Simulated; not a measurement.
# Anharmonic phonons and stability of Ce (Fm-3m), part 3 of 3

How do the phonons of Ce change with temperature at fixed cell?

DFT PBEsol, scalar-relativistic, plane waves, PAW; PAW set soft_1.

So far. Step 2 (Probe on a coarse mesh): The start is under -8.9 GPa at this level and looks like a metal on this mesh. Step 5 (Tight relaxation): The residual pressure is 0.0063 GPa, small enough for phonons. The relaxed cell has a = 4.578 Å (conventional setting).

## (6) Sampling the crystal at temperature

Harmonic theory ignores how far atoms move; here frames sampled at temperature supply the forces, and the run stops at an error target or a frame limit.

Input file input.yaml:

```yaml
crystal:
  lattice:
    - [0.0, 2.2891448046, 2.2891448046]
    - [2.2891448046, 0.0, 2.2891448046]
    - [2.2891448046, 2.2891448046, 0.0]
  atoms:
    - { symbol: Ce, position: [0.0, 0.0, 0.0] }
kpoints:
  mp_grid: { grid: [10, 10, 10] }
hamiltonian:
  xc: pbesol
  pseudopotentials: { kind: paw, paw: { folder: soft_1 }, xc_functional: pbe }
scf:
  occupations: { method: methfessel_paxton, width: 0.2 }
  lower_state_search: "off"
output:
  stress: true
  eigenvalues: true
phonons:
  method: fd
  supercell: [2, 2, 2]
  temperatures: { t_max: 1000, t_step: 50 }
  qpath:
    path:
      - [[0.0, 0.0, 0.0], [0.5, 0.0, 0.5], [0.625, 0.25, 0.625]]
      - [[0.375, 0.375, 0.75], [0.0, 0.0, 0.0], [0.5, 0.5, 0.5], [0.5, 0.25, 0.75], [0.5, 0.0, 0.5]]
    npoints: 10
  self_consistent:
    temperatures: [150.0, 300.0, 450.0, 600.0, 1200.0]
    max_frames: 72
    max_frequency_error: 3.0
  dielectric: false
  interpolated_qmesh: [15, 15, 15]
```

Run with:

```bash
dft run input.yaml --threads 8 --pin off --max-ram 16384MiB --backend cpu --events-out ev --progress --plain --runs-dir out
```

Numbers of over 12 decimals in the logs are rounded to 6 here.

The program printed:

```text
[...]
Crystal: 8 atoms, lattice volume = 191.929 Å³
Basis set: ecut = 420 eV, 3719 PW (Γ), exchange–correlation on 90×90×90 points (8 copies of the dense FFT grid, shifted against one another)
Bands: 128, of which v1, the nominal top of the filled ones, is band 48 counted from 1 (47 counted from 0)
Symmetry: 384 space group operations
k-points: 10 of 125
[...]
SCF iter   1: F=—  HF=-51880.372812 eV  |F-HF|=—  |Δ(HF+E_count)|=         —  Δρ=2.84e-7  dr2=5.86e-11  ethr=1.00e-12  ⟨swp⟩=3.9  Hψ=3186  notcnv=0
[...]
SCF iter   2: F=-51880.372812 eV  HF=-51880.372812 eV  |F-HF|=4.37e-11  |Δ(HF+E_count)|=  7.28e-12  S|Δr|=    0.00e0  Δρ=1.57e-7  dr2=1.93e-11  ethr=1.00e-12  ⟨swp⟩=3.7  Hψ=2413  notcnv=0
SCF 1 converged in 2 iterations: F = -51880.372812 eV  dr2 = 1.93e-11
[...]
Symmetry: 8 space group operations
k-points: 18 of 125 (time reversal used)
[...]
SCF iter   7: F=-51880.372802 eV  HF=-51880.372802 eV  |F-HF|=7.28e-12  |Δ(HF+E_count)|=  2.18e-11  S|Δr|=    0.00e0  Δρ=6.09e-8  dr2=4.27e-12  ethr=1.00e-12  ⟨swp⟩=6.6  Hψ=7347  notcnv=0
SCF 2 converged in 7 iterations: F = -51880.372802 eV  dr2 = 4.27e-12
[...]
── the supercell at rest and the probe, ahead of the frames of phonons at temperature ──
Symmetry: 1 space group operations
k-points: 63 of 125 (time reversal used)
[...]
SCF iter   1: F=—  HF=-51884.950197 eV  |F-HF|=—  |Δ(HF+E_count)|=         —  Δρ=1.03e-1  dr2=2.12e1  ethr=3.10e-3  ⟨swp⟩=5.1  Hψ=32717  notcnv=0  defer=69
[...]
SCF iter  11: F=-51880.372812 eV  HF=-51880.372812 eV  |F-HF|=1.46e-10  |Δ(HF+E_count)|=   1.04e-9  S|Δr|=    0.00e0  Δρ=3.52e-7  dr2=1.37e-10  ethr=1.00e-12  ⟨swp⟩=5.4  Hψ=20972  notcnv=0
SCF 1 converged in 11 iterations: F = -51880.372812 eV  dr2 = 1.37e-10
[...]
SCF iter   1: F=—  HF=-51884.950069 eV  |F-HF|=—  |Δ(HF+E_count)|=         —  Δρ=1.03e-1  dr2=2.12e1  ethr=3.10e-3  ⟨swp⟩=5.1  Hψ=32407  notcnv=0  defer=73
[...]
SCF iter  11: F=-51880.372339 eV  HF=-51880.372339 eV  |F-HF|=1.67e-10  |Δ(HF+E_count)|=   1.27e-9  S|Δr|=    0.00e0  Δρ=3.48e-7  dr2=1.55e-10  ethr=1.00e-12  ⟨swp⟩=5.5  Hψ=21155  notcnv=0
SCF 2 converged in 11 iterations: F = -51880.372339 eV  dr2 = 1.55e-10
[...]
── population 1 of phonons at temperature: 8 frames at 1200 K, the first ──
── frame 1/8 of population 1 ──
SCF iter   1: F=—  HF=-51884.486873 eV  |F-HF|=—  |Δ(HF+E_count)|=         —  Δρ=1.00e-1  dr2=2.33e1  ethr=3.10e-3  ⟨swp⟩=5.3  Hψ=35248  notcnv=0  defer=101
[...]
SCF iter  18: F=-51879.451514 eV  HF=-51879.451514 eV  |F-HF|=1.46e-11  |Δ(HF+E_count)|=  1.46e-10  S|Δr|=    0.00e0  Δρ=1.00e-7  dr2=2.59e-11  ethr=1.00e-12  ⟨swp⟩=4.0  Hψ=18015  notcnv=0
SCF 1 converged in 18 iterations: F = -51879.451514 eV  dr2 = 2.59e-11
[...]
── frame 2/8 of population 1 ──
SCF iter   1: F=—  HF=-51884.486874 eV  |F-HF|=—  |Δ(HF+E_count)|=         —  Δρ=1.00e-1  dr2=2.33e1  ethr=3.10e-3  ⟨swp⟩=5.3  Hψ=35248  notcnv=0  defer=101
[...]
SCF iter  18: F=-51879.451514 eV  HF=-51879.451514 eV  |F-HF|=2.91e-11  |Δ(HF+E_count)|=  1.31e-10  S|Δr|=    0.00e0  Δρ=1.04e-7  dr2=2.80e-11  ethr=1.00e-12  ⟨swp⟩=4.0  Hψ=18004  notcnv=0
SCF 1 converged in 18 iterations: F = -51879.451514 eV  dr2 = 2.80e-11
[...]
SCF iter   6: F=—  HF=-51878.578225 eV  |F-HF|=—  |Δ(HF+E_count)|=   8.10e-2  S|Δr|=    0.00e0  Δρ=1.03e-2  dr2=3.06e-1  ethr=6.06e-4  ⟨swp⟩=2.1  Hψ=8450  notcnv=0  defer=2410
[...]
SCF iter  14: F=-51878.561143 eV  HF=-51878.561143 eV  |F-HF|=1.38e-10  |Δ(HF+E_count)|=   1.46e-9  S|Δr|=    0.00e0  Δρ=3.61e-7  dr2=2.59e-10  ethr=1.00e-12  ⟨swp⟩=3.9  Hψ=23529  notcnv=0
SCF 1 converged in 14 iterations: F = -51878.561143 eV  dr2 = 2.59e-10
── frame 4/4 of population 9 ──
SCF iter   1: F=—  HF=-51886.204752 eV  |F-HF|=—  |Δ(HF+E_count)|=         —  Δρ=1.08e-1  dr2=4.51e1  ethr=3.10e-3  ⟨swp⟩=5.1  Hψ=28848  notcnv=0  defer=145
[...]
SCF iter  18: F=-51878.597315 eV  HF=-51878.597315 eV  |F-HF|=2.91e-11  |Δ(HF+E_count)|=  4.37e-11  S|Δr|=    0.00e0  Δρ=8.44e-8  dr2=2.25e-11  ethr=1.00e-12  ⟨swp⟩=3.0  Hψ=14342  notcnv=0
SCF 1 converged in 18 iterations: F = -51878.597315 eV  dr2 = 2.25e-11
SCF converged after 18 iterations
Free energy (F): -51878.597315 eV
[...]
Internal energy: -51878.621316 eV  (E = F + TS)
E sigma→0 (E₀):  -51878.603315 eV
Entropy (-TS):   0.024000 eV (3.000 meV/atom)
Fermi energy:    17.211864 eV
[...]
--- Forces (eV/Å), atoms counted from 1 ---
  atom   1  Ce     0.54089450     0.09738042     0.18375741
  atom   2  Ce    -1.07888651    -0.41660621     0.42869155
  atom   3  Ce    -0.35066628     0.17764313     0.05929208
  atom   4  Ce    -0.37225887    -0.36820240     0.85012787
  atom   5  Ce     0.34778618    -1.41049867     0.16704034
  atom   6  Ce     0.30020996     0.11922244     0.13293908
  atom   7  Ce     0.09501978    -0.04297997    -0.40844665
[...]
softest of the free energy's second derivatives: 41.10 ± 0.18 cm⁻¹ at q 0.0000 0.5000 0.0000; not told ahead of this temperature's last population
    the crystal stands in this phase at this temperature, as far as these wave vectors tell
    the ions' mean positions are those at rest
    free energy -6485.063259 ± 0.000106 eV a cell, of which vibrations -0.016657; entropy 36.813 ± 0.078 J/(mol·K) of cells
      by the harmonic crystal on the mesh of its thermodynamic functions, with what the supercell's own 21 modes hold beyond it; by those alone vibrations -0.014268, entropy 32.160
      a free energy on a mesh is no bound; the supercell's own free energy is the best Gaussian's, an upper bound on the crystal's: what lies beyond it on the fitted surface stands below, to be added
    pressure 0.2536 ± 0.0236 GPa; at rest 0.0929, so that the ions' motion makes +0.1607
      stress (GPa, positive in compression): xx 0.2536 ± 0.0236, yy 0.2536 ± 0.0236, zz 0.2536 ± 0.0236, yz -0.0000 ± 0.0000, xz -0.0000 ± 0.0000, xy 0.0000 ± 0.0000
      by the supercell's own 21 modes alone, which lack the rigid motions: in the warmth about 1/8 of what the motion makes, which no ± holds; not to be laid beside figures on a mesh
    beyond the Gaussian, in the hollow that it stands in and those that the ions reach from there, by exact statistics on the surface that is fitted to the frames (rings of 4 beads):
      free energy -0.000034 ± 0.000012 eV a cell
      leaving out a pair of frames, or group of many, changes the fitted energy by up to 0.02 k_B T, T the rings' temperature (one standard deviation); of these ± those of the frequencies lack the bias that few frames leave, and those of the mean squares the mean places' part of it
      pressure -0.0009 ± 0.0030 GPa; with it, by the rings' own mean, 0.2528 ± 0.0233, so that the ions' motion makes +0.1599: by the supercell's own 21 modes alone, as the Gaussian's
      mean square displacement, over the three axes, of site 0 from 0, Ce, the most changed: 0.02194 ± 0.00020 Å², of which +0.00026 beyond the Gaussian's
      softest frequency by how far the rings' centres move (above zero always: no sign of whether the crystal stands): 40.78 ± 0.18 cm⁻¹ at q 0.5000 0.0000 0.0000
    frequencies (cm⁻¹; below zero: imaginary; ±: error) of the harmonic crystal, of the Gaussian, of the free energy's second derivatives, each in its own ascending order
      q 0.0000 0.0000 0.0000
      q 0.0000 0.0000 0.5000, and 3 like it
            39.88       41.10 ±  0.17       41.10 ±  0.18
            39.88       41.10 ±  0.17       41.10 ±  0.18
           127.15      124.59 ±  0.75      124.59 ±  0.74
      q 0.0000 0.5000 0.5000, and 2 like it
            63.60       62.11 ±  0.50       62.11 ±  0.50
            63.60       62.11 ±  0.50       62.11 ±  0.50
           126.70      120.20 ±  1.10      120.20 ±  1.06
  at 300 K
[...]
the ions' mean positions are those at rest
[...]
pressure 0.3993 ± 0.0294 GPa; at rest 0.0929, so that the ions' motion makes +0.3064
[...]
free energy -0.000281 ± 0.000037 eV a cell
[...]
q 0.0000 0.0000 0.0000
      q 0.0000 0.0000 0.5000, and 3 like it
            39.88       42.33 ±  0.44       42.33 ±  0.47
            39.88       42.33 ±  0.44       42.33 ±  0.47
           127.15      122.55 ±  0.70      122.55 ±  0.68
      q 0.0000 0.5000 0.5000, and 2 like it
            63.60       63.26 ±  0.54       63.26 ±  0.53
            63.60       63.26 ±  0.54       63.26 ±  0.53
           126.70      116.58 ±  1.13      116.58 ±  1.08
  at 450 K
[...]
the ions' mean positions are those at rest
[...]
pressure 0.6350 ± 0.0726 GPa; at rest 0.0929, so that the ions' motion makes +0.5421
[...]
free energy -0.000591 ± 0.000115 eV a cell
[...]
pressure +0.0002 ± 0.0144 GPa; with it, by the rings' own mean, 0.6354 ± 0.0770, so that the ions' motion makes +0.5425: by the supercell's own 21 modes alone, as the Gaussian's
[...]
q 0.0000 0.0000 0.0000
      q 0.0000 0.0000 0.5000, and 3 like it
            39.88       42.41 ±  0.28       42.41 ±  0.29
            39.88       42.41 ±  0.28       42.41 ±  0.29
           127.15      119.53 ±  0.54      119.53 ±  0.52
      q 0.0000 0.5000 0.5000, and 2 like it
            63.60       63.88 ±  0.53       63.88 ±  0.54
            63.60       63.88 ±  0.53       63.88 ±  0.54
           126.70      113.86 ±  0.65      113.86 ±  0.63
  at 600 K
[...]
the ions' mean positions are those at rest
[...]
pressure 0.9022 ± 0.1092 GPa; at rest 0.0929, so that the ions' motion makes +0.8093
[...]
8 configuration(s) of the rings are solved and fitted beside the frames
      free energy -0.001351 ± 0.000168 eV a cell
[...]
q 0.0000 0.0000 0.0000
      q 0.0000 0.0000 0.5000, and 3 like it
            39.88       42.57 ±  0.50       42.57 ±  0.53
            39.88       42.57 ±  0.50       42.57 ±  0.53
           127.15      117.04 ±  0.98      117.04 ±  0.94
      q 0.0000 0.5000 0.5000, and 2 like it
            63.60       64.65 ±  1.05       64.65 ±  1.04
            63.60       64.65 ±  1.05       64.65 ±  1.04
           126.70      110.65 ±  0.75      110.65 ±  0.72
  at 1200 K
[...]
the ions' mean positions are those at rest
[...]
pressure 2.4179 ± 0.1551 GPa; at rest 0.0929, so that the ions' motion makes +2.3250
[...]
4 configuration(s) of the rings are solved and fitted beside the frames
      free energy -0.009933 ± 0.001701 eV a cell
[...]
q 0.0000 0.0000 0.0000
      q 0.0000 0.0000 0.5000, and 3 like it
            39.88       43.01 ±  1.10       43.01 ±  1.22
            39.88       43.01 ±  1.10       43.01 ±  1.22
           127.15      111.64 ±  2.11      111.64 ±  2.04
      q 0.0000 0.5000 0.5000, and 2 like it
            63.60       66.60 ±  1.25       66.60 ±  1.27
            63.60       66.60 ±  1.25       66.60 ±  1.27
           126.70      107.33 ±  2.69      107.33 ±  2.58
[key lines of the parts left out:]
P = ⅓ Tr σ = 3.7886 GPa (37.886 kbar)
```

Wall time 41 min (8 threads of Arm Neoverse V1, shared host); peak memory 2.2 GiB.

Numbers from this step:

| Item | Value |
| --- | --- |
| frames solved | 72 |
| pressure of the lattice at rest | 0.09290 GPa |

150 K; each column in its own order of rank; one wavevector of each set of like ones; translations left out; no LO-TO term. Modes at 150K, by row:

| q1 | q2 | q3 | rank | harmonic (cm⁻¹) | gaussian (cm⁻¹) | gaussian error (cm⁻¹) | hessian (cm⁻¹) | hessian error (cm⁻¹) | path integral (cm⁻¹) | path integral error (cm⁻¹) |
| --- | --- | --- | --- | --- | --- | --- | --- | --- | --- | --- |
| 0 | 0 | 0.5 | 1 | 39.9 | 41.1 | 0.2 | 41.1 | 0.2 | 40.8 | 0.2 |
| 0 | 0 | 0.5 | 2 | 39.9 | 41.1 | 0.2 | 41.1 | 0.2 | 40.8 | 0.2 |
| 0 | 0 | 0.5 | 3 | 127.1 | 124.6 | 0.8 | 124.6 | 0.7 | 124.5 | 0.7 |
| 0 | 0.5 | 0.5 | 1 | 63.6 | 62.1 | 0.5 | 62.1 | 0.5 | 61.9 | 0.4 |
| 0 | 0.5 | 0.5 | 2 | 63.6 | 62.1 | 0.5 | 62.1 | 0.5 | 61.9 | 0.4 |
| 0 | 0.5 | 0.5 | 3 | 126.7 | 120.2 | 1.1 | 120.2 | 1.1 | 120.1 | 1.1 |

300 K; each column in its own order of rank; one wavevector of each set of like ones; translations left out; no LO-TO term. Modes at 300K, by row:

| q1 | q2 | q3 | rank | harmonic (cm⁻¹) | gaussian (cm⁻¹) | gaussian error (cm⁻¹) | hessian (cm⁻¹) | hessian error (cm⁻¹) | path integral (cm⁻¹) | path integral error (cm⁻¹) |
| --- | --- | --- | --- | --- | --- | --- | --- | --- | --- | --- |
| 0 | 0 | 0.5 | 1 | 39.9 | 42.3 | 0.4 | 42.3 | 0.5 | 41.5 | 0.4 |
| 0 | 0 | 0.5 | 2 | 39.9 | 42.3 | 0.4 | 42.3 | 0.5 | 41.5 | 0.4 |
| 0 | 0 | 0.5 | 3 | 127.1 | 122.6 | 0.7 | 122.6 | 0.7 | 122.1 | 0.6 |
| 0 | 0.5 | 0.5 | 1 | 63.6 | 63.3 | 0.5 | 63.3 | 0.5 | 62.7 | 0.5 |
| 0 | 0.5 | 0.5 | 2 | 63.6 | 63.3 | 0.5 | 63.3 | 0.5 | 62.7 | 0.5 |
| 0 | 0.5 | 0.5 | 3 | 126.7 | 116.6 | 1.1 | 116.6 | 1.1 | 116.1 | 1.2 |

450 K; each column in its own order of rank; one wavevector of each set of like ones; translations left out; no LO-TO term. Modes at 450K, by row:

| q1 | q2 | q3 | rank | harmonic (cm⁻¹) | gaussian (cm⁻¹) | gaussian error (cm⁻¹) | hessian (cm⁻¹) | hessian error (cm⁻¹) | path integral (cm⁻¹) | path integral error (cm⁻¹) |
| --- | --- | --- | --- | --- | --- | --- | --- | --- | --- | --- |
| 0 | 0 | 0.5 | 1 | 39.9 | 42.4 | 0.3 | 42.4 | 0.3 | 41 | 0.5 |
| 0 | 0 | 0.5 | 2 | 39.9 | 42.4 | 0.3 | 42.4 | 0.3 | 41 | 0.5 |
| 0 | 0 | 0.5 | 3 | 127.1 | 119.5 | 0.5 | 119.5 | 0.5 | 117.8 | 0.8 |
| 0 | 0.5 | 0.5 | 1 | 63.6 | 63.9 | 0.5 | 63.9 | 0.5 | 62.5 | 0.7 |
| 0 | 0.5 | 0.5 | 2 | 63.6 | 63.9 | 0.5 | 63.9 | 0.5 | 62.5 | 0.7 |
| 0 | 0.5 | 0.5 | 3 | 126.7 | 113.9 | 0.6 | 113.9 | 0.6 | 112.4 | 0.7 |

600 K; each column in its own order of rank; one wavevector of each set of like ones; translations left out; no LO-TO term. Modes at 600K, by row:

| q1 | q2 | q3 | rank | harmonic (cm⁻¹) | gaussian (cm⁻¹) | gaussian error (cm⁻¹) | hessian (cm⁻¹) | hessian error (cm⁻¹) | path integral (cm⁻¹) | path integral error (cm⁻¹) |
| --- | --- | --- | --- | --- | --- | --- | --- | --- | --- | --- |
| 0 | 0 | 0.5 | 1 | 39.9 | 42.6 | 0.5 | 42.6 | 0.5 | 40.5 | 0.4 |
| 0 | 0 | 0.5 | 2 | 39.9 | 42.6 | 0.5 | 42.6 | 0.5 | 40.5 | 0.4 |
| 0 | 0 | 0.5 | 3 | 127.1 | 117 | 1 | 117 | 0.9 | 115.1 | 0.8 |
| 0 | 0.5 | 0.5 | 1 | 63.6 | 64.6 | 1 | 64.6 | 1 | 62.9 | 1 |
| 0 | 0.5 | 0.5 | 2 | 63.6 | 64.6 | 1 | 64.6 | 1 | 62.9 | 1 |
| 0 | 0.5 | 0.5 | 3 | 126.7 | 110.7 | 0.8 | 110.7 | 0.7 | 108.6 | 0.6 |

1200 K; each column in its own order of rank; one wavevector of each set of like ones; translations left out; no LO-TO term. Modes at 1200K, by row:

| q1 | q2 | q3 | rank | harmonic (cm⁻¹) | gaussian (cm⁻¹) | gaussian error (cm⁻¹) | hessian (cm⁻¹) | hessian error (cm⁻¹) | path integral (cm⁻¹) | path integral error (cm⁻¹) |
| --- | --- | --- | --- | --- | --- | --- | --- | --- | --- | --- |
| 0 | 0 | 0.5 | 1 | 39.9 | 43 | 1.1 | 43 | 1.2 | 37.1 | 1.1 |
| 0 | 0 | 0.5 | 2 | 39.9 | 43 | 1.1 | 43 | 1.2 | 37.1 | 1.1 |
| 0 | 0 | 0.5 | 3 | 127.1 | 111.6 | 2.1 | 111.6 | 2 | 103 | 2 |
| 0 | 0.5 | 0.5 | 1 | 63.6 | 66.6 | 1.2 | 66.6 | 1.3 | 59.8 | 1.8 |
| 0 | 0.5 | 0.5 | 2 | 63.6 | 66.6 | 1.2 | 66.6 | 1.3 | 59.8 | 1.8 |
| 0 | 0.5 | 0.5 | 3 | 126.7 | 107.3 | 2.7 | 107.3 | 2.6 | 99.6 | 2.8 |

By temperature, by row:

| T (K) | verdict | pressure (GPa) | error (GPa) | vibrational free energy (eV/cell) | entropy (J/mol-cell/K) | free energy beyond the Gaussian (eV/cell) | mean-square displacement of the first Ce, sum over three axes, rings (Å²) | rings doubtful |
| --- | --- | --- | --- | --- | --- | --- | --- | --- |
| 150 | stable | 0.2536 | 0.024 | -0.01666 | 36.81 | -3.40e-5 | 0.02194 | false |
| 300 | stable | 0.3993 | 0.029 | -0.08811 | 53.49 | -2.81e-4 | 0.04217 | false |
| 450 | stable | 0.635 | 0.073 | -0.1795 | 63.62 | -5.91e-4 | 0.06432 | false |
| 600 | stable | 0.9022 | 0.11 | -0.2839 | 70.84 | -0.00135 | 0.08731 | false |
| 1200 | stable | 2.418 | 0.16 | -0.787 | 88.12 | -0.00993 | 0.2051 | false |

Lowest frequency on the supercell's wavevectors (translations apart) against temperature:

| temperature (K) | harmonic (cm⁻¹) | gaussian (cm⁻¹) | hessian (cm⁻¹) | path integral (cm⁻¹) |
| --- | --- | --- | --- | --- |
| 150 | 39.9 | 41.1 | 41.1 | 40.8 |
| 300 | 39.9 | 42.3 | 42.3 | 41.5 |
| 450 | 39.9 | 42.4 | 42.4 | 41.0 |
| 600 | 39.9 | 42.6 | 42.6 | 40.5 |
| 1200 | 39.9 | 43.0 | 43.0 | 37.1 |

Free-energy Hessian at 1200 K, interpolated by phonopy, no LO-TO term. Phonon branches along the path, in cm⁻¹:

| point | branch 1 | branch 2 | branch 3 |
| --- | --- | --- | --- |
| Γ | 0 | 0 | 0 |
| halfway | 48 | 48 | 76 |
| X | 67 | 67 | 107 |
| halfway | 65 | 72 | 105 |
| U | 60 | 84 | 98 |
| jump to K | 60 | 84 | 98 |
| halfway | 31 | 56 | 84 |
| Γ | 0 | 0 | 0 |
| halfway | 30 | 30 | 79 |
| L | 43 | 43 | 112 |
| halfway | 53 | 70 | 103 |
| W | 67 | 90 | 90 |
| halfway | 67 | 74 | 103 |
| X | 67 | 67 | 107 |

The phonon branches as a text plot (rows in cm⁻¹):

```
    109 |            *                          *****           *
    105 |          ** ***                      *     **      ***
    100 |         *      **                            *
     95 |                   **                          *  **
     91 |       **         *  **             **          **
     86 |                 *                             *  *
     81 |                *  **  *                           *
     77 |     **        *                   *          *
     72 |              *                              *      **
     67 |          ****       ** **                      ********
     63 |         *    ***                 *         *  *
     58 |    *  **        *     *                      *
     53 |                  *                        * *
     49 |     **            **     **                *
     44 |                        **      **     *****
     40 |  ***                **               *
     35 |                                    **
     30 |                       *  **       *
     26 |  **                        *     *
     21 | *                      **     *
     16 |                          ***   **
     12 | *
      7 |                            *  *
      2 |*                            **
         Γ           X  U|K            Γ         L        W     X
```

The lowest frequency on the supercell's wavevectors (translations apart) is 39.9 cm⁻¹ at 300 K (harmonic); 42.3 cm⁻¹ at 300 K (gaussian); 42.3 cm⁻¹ at 300 K (hessian). The highest branch reaches 112 cm⁻¹ on this path, at L.

## (7) Outcome

| Item | Value |
| --- | --- |
| 150 K | stable; softest mode 41.1 cm⁻¹ (harmonic 39.9); pressure 0.254 GPa |
| 300 K | stable; softest mode 42.3 cm⁻¹ (harmonic 39.9); pressure 0.399 GPa |
| 450 K | stable; softest mode 42.4 cm⁻¹ (harmonic 39.9); pressure 0.635 GPa |
| 600 K | stable; softest mode 42.6 cm⁻¹ (harmonic 39.9); pressure 0.902 GPa |
| 1200 K | stable; softest mode 43.0 cm⁻¹ (harmonic 39.9); pressure 2.42 GPa |

At fixed cell Ce is judged stable at 150 K, stable at 300 K, stable at 450 K, stable at 600 K and stable at 1200 K. The crystal is harmonically stable on these wavevectors; at fixed cell its lowest frequency is 39.9 cm⁻¹ in the harmonic picture and 43.0 cm⁻¹ from the free energy at 1200 K. At 1200 K the largest relative shift among harmonically stable modes above 20 cm⁻¹ that exceeds three times its error is at q = (0, 0.5, 0.5): 127 cm⁻¹ becomes 107 ± 2.6 cm⁻¹, matching modes by rank. The pressure column includes 0.093 GPa of the lattice at rest on the supercell's coarser k-mesh; in the Gaussian the ions' motion adds +2.33 GPa at 1200 K, from the supercell's own modes alone. Curvature and Gaussian coincide here, as they do when symmetry removes the cubic terms in so small a supercell, so the verdict of stability tests little. The cell is held fixed, the 8-atom supercell samples only its own wavevectors, and linewidths are not included; the verdicts are statistical. The PAW files were made for PBE and are used here under another functional, for which the program regenerates the frozen cores. The cell of these runs is 30 % smaller in volume than the database cell, so they may describe another state of the crystal than the one measured. The run has no spin polarisation although the cell holds an element with an open d or f shell; a magnetic state could change the volume and the force constants.

[Logs are printed without paths, hosts, clocks, repeated set-up lines and the standing remarks that a program may print on its own settings, such as how far it seeks lower states.]

[Hosts, paths, dates, database ids (printed as entryN), source tags and the programs' standing remarks are cut or masked in the printed files.]

[A step with changed settings may run another functional than the one named; its input shows which.]

[Pressures of single members of a volume series are the stress at the run's cutoff; with an incomplete basis they can lie off −dE/dV of the same runs, and they are not shown converged.]
